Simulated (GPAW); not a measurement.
BaS (Fm-3m): refractive index against wavelength

The refractive index of BaS (Fm-3m) below the direct gap (2.30 eV on the mesh) is read from one computed spectrum, n = √(Re ε).

Symmetry: Fm-3m, No. 225, cubic system. Conventional cell: a = 6.388 Å, b = 6.388 Å, c = 6.388 Å, α = 90.00°, β = 90.00°, γ = 90.00°. Around Ba on site a lie 6 S at 3.19 Å. Around S on site b lie 6 Ba at 3.19 Å.

Method: GPAW 26.7.0, PBE, RPA, k-mesh 9×9×9, local fields up to 50 eV, Lorentzian half width 0.15 eV.

Launch of the response step: `OMP_NUM_THREADS=1 python df.py`. The run took 1.9 min, its band step included, on 1 thread of Arm Neoverse V1, on a shared host.

| wavelength (nm) | photon energy E (eV) | n |
| --- | --- | --- |
| 3000 | 0.413 | 2.1267 |
| 2000 | 0.620 | 2.1333 |
| 1550 | 0.800 | 2.1415 |
| 1310 | 0.946 | 2.1499 |
| 1064 | 1.165 | 2.1661 |
| 850 | 1.459 | ? |

In the single-oscillator model n² − 1 = E₀E_d/(E₀² − E²), so 1/(n² − 1) = E₀/E_d − E²/(E₀E_d) is linear in E².

Working, on the rows shown:

| x = E² (eV²) | y = 1/(n² − 1) |
| --- | --- |
| 0.170801 | 0.283861 |
| 0.384302 | 0.281613 |
| 0.639837 | 0.278861 |
| 0.895757 | 0.276085 |
| 1.35784 | 0.270857 |

Means: x̄ = 0.68971, ȳ = 0.27826. Σ(x − x̄)(y − ȳ) = -0.009355, Σ(x − x̄)² = 0.8539. Slope = -0.009355 / 0.8539 = -0.01096; intercept = ȳ − slope · x̄ = 0.28581. Turned back into n, the line misses the rows shown by at most 0.00027.

Problem. Predict the last column of the withheld row from the fit.

Solution. At x = 2.1276 the line gives y = 0.2625, that is 2.1931. The run gave 2.1960, so the extrapolation is off by 0.0029, 4 % of the range in the table.

Refitted with all rows, the slope is -0.01137 and the intercept 0.28605. These give E₀ = √(intercept/−slope) = 5.02 eV and E_d = E₀/intercept = 17.5 eV; E₀ is 2.2 times the direct gap. The electronic limit at long wavelengths, without lattice vibrations, is n = √(1 + 1/intercept) = 2.120. Excitons are left out; PBE gaps are as a rule too small. The values come from a sum over the points of one k-mesh and carry its error, which grows as the direct gap shrinks. Spin-orbit coupling is left out.
